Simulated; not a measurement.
## InP (F-43m): optical mode 2 T2, moving along [001] against strain, fitted and tested on a withheld row

The database entry behind the starting cell differs from later determinations by our own check (0.1 to 0.3 % short, probably kX units), so it need not match the best structure at ambient conditions.

System: InP (F-43m), 1 P and 1 In in the cell. From the study “InP (F-43m) under uniaxial strain along [110]”.

Method: DFT PBE, scalar-relativistic, plane waves, PAW; PAW set soft_1. Settings shared by all rows: cutoff 420 eV. With the field response the log warns that the k mesh is coarse for the force constants too, so the frequencies are to be taken as unconverged. These are harmonic frequencies at zero temperature: anharmonic shifts, linewidths and thermal expansion are left out. Only the zone centre was solved, so an instability at another wavevector cannot show here.

Without the LO-TO term; optical modes are counted from below at rest and tracked from member to member by their patterns, and modes that stay within 0.3 cm⁻¹ of each other stand once; labels, where given, are those at rest; the edges not held and the atoms are relaxed in each cell.

Results; the value marked ? is withheld:

```tsv
strain (%)	optical mode 2 T2, moving along [001] (cm⁻¹)
-4	294.25
-3	291.64
-2	?
-1	286.54
0	284.13
1	281.71
2	279.38
3	277.12
4	274.92
```

In doubt: the program warns that the response may not be converged on this k-mesh (in some of the runs), which bears on the force constants and all frequencies.

**Question.** Fit the rows given and predict the optical mode 2 T2, moving along [001] at strain = -2 %.

**Law.** A mode that keeps its pattern shifts smoothly with strain, linearly at first; a cubic holds the slope and its change. In symbols, ω = c0 + c1 x + c2 x² + c3 x³, x in %, with optical mode 2 T2, moving along [001] in cm⁻¹.

**Fit.** Least squares on 8 rows gives c0 = 284.107, c1 = -2.4226, c2 = 0.029912 and c3 = 3.7502e-4.

```tsv
strain (%)	computed	fit	computed − fit
-4	294.25	294.252	-0.002
-3	291.64	291.634	0.006
-1	286.54	286.559	-0.019
0	284.13	284.107	0.023
1	281.71	281.715	-0.005
2	279.38	279.384	-0.004
3	277.12	277.119	0.001
4	274.92	274.919	0.001
```

At zero strain the mode shifts by -2.42 cm⁻¹, or -0.853 %, for each percent of strain.

**Prediction.** At strain = -2 % the law predicts 289.069 cm⁻¹. The computed value is 289.06 cm⁻¹, 0.009 below the prediction (under 0.1 % of it). The row lies between fitted rows, so this is an interpolation. The miss is smaller than the rms residual of the fit, 0.011.

Measured cost of this study's runs, whether or not they are used above (PBE, InP, 2 atoms, cutoff 420 eV), all on 4 threads of Arm Neoverse V1, shared host:

| run | k-mesh | runs | wall time |
| --- | --- | --- | --- |
| cell relaxation | 8×8×8 | 1 | 3.4 s |
| cell relaxation | 10×10×10 | 1 | 2.9 s |
| cell relaxation | 20×20×20 | 9 | 12 s to 1.8 min each |
| DFPT phonons | 20×20×20 | 9 | 2.8 to 3.1 min each |

[Logs are printed without paths, hosts, clocks, repeated set-up lines and the standing remarks that a program may print on its own settings, such as how far it seeks lower states.]

[Hosts, paths, dates, database ids (printed as entryN), source tags and the programs' standing remarks are cut or masked in the printed files.]
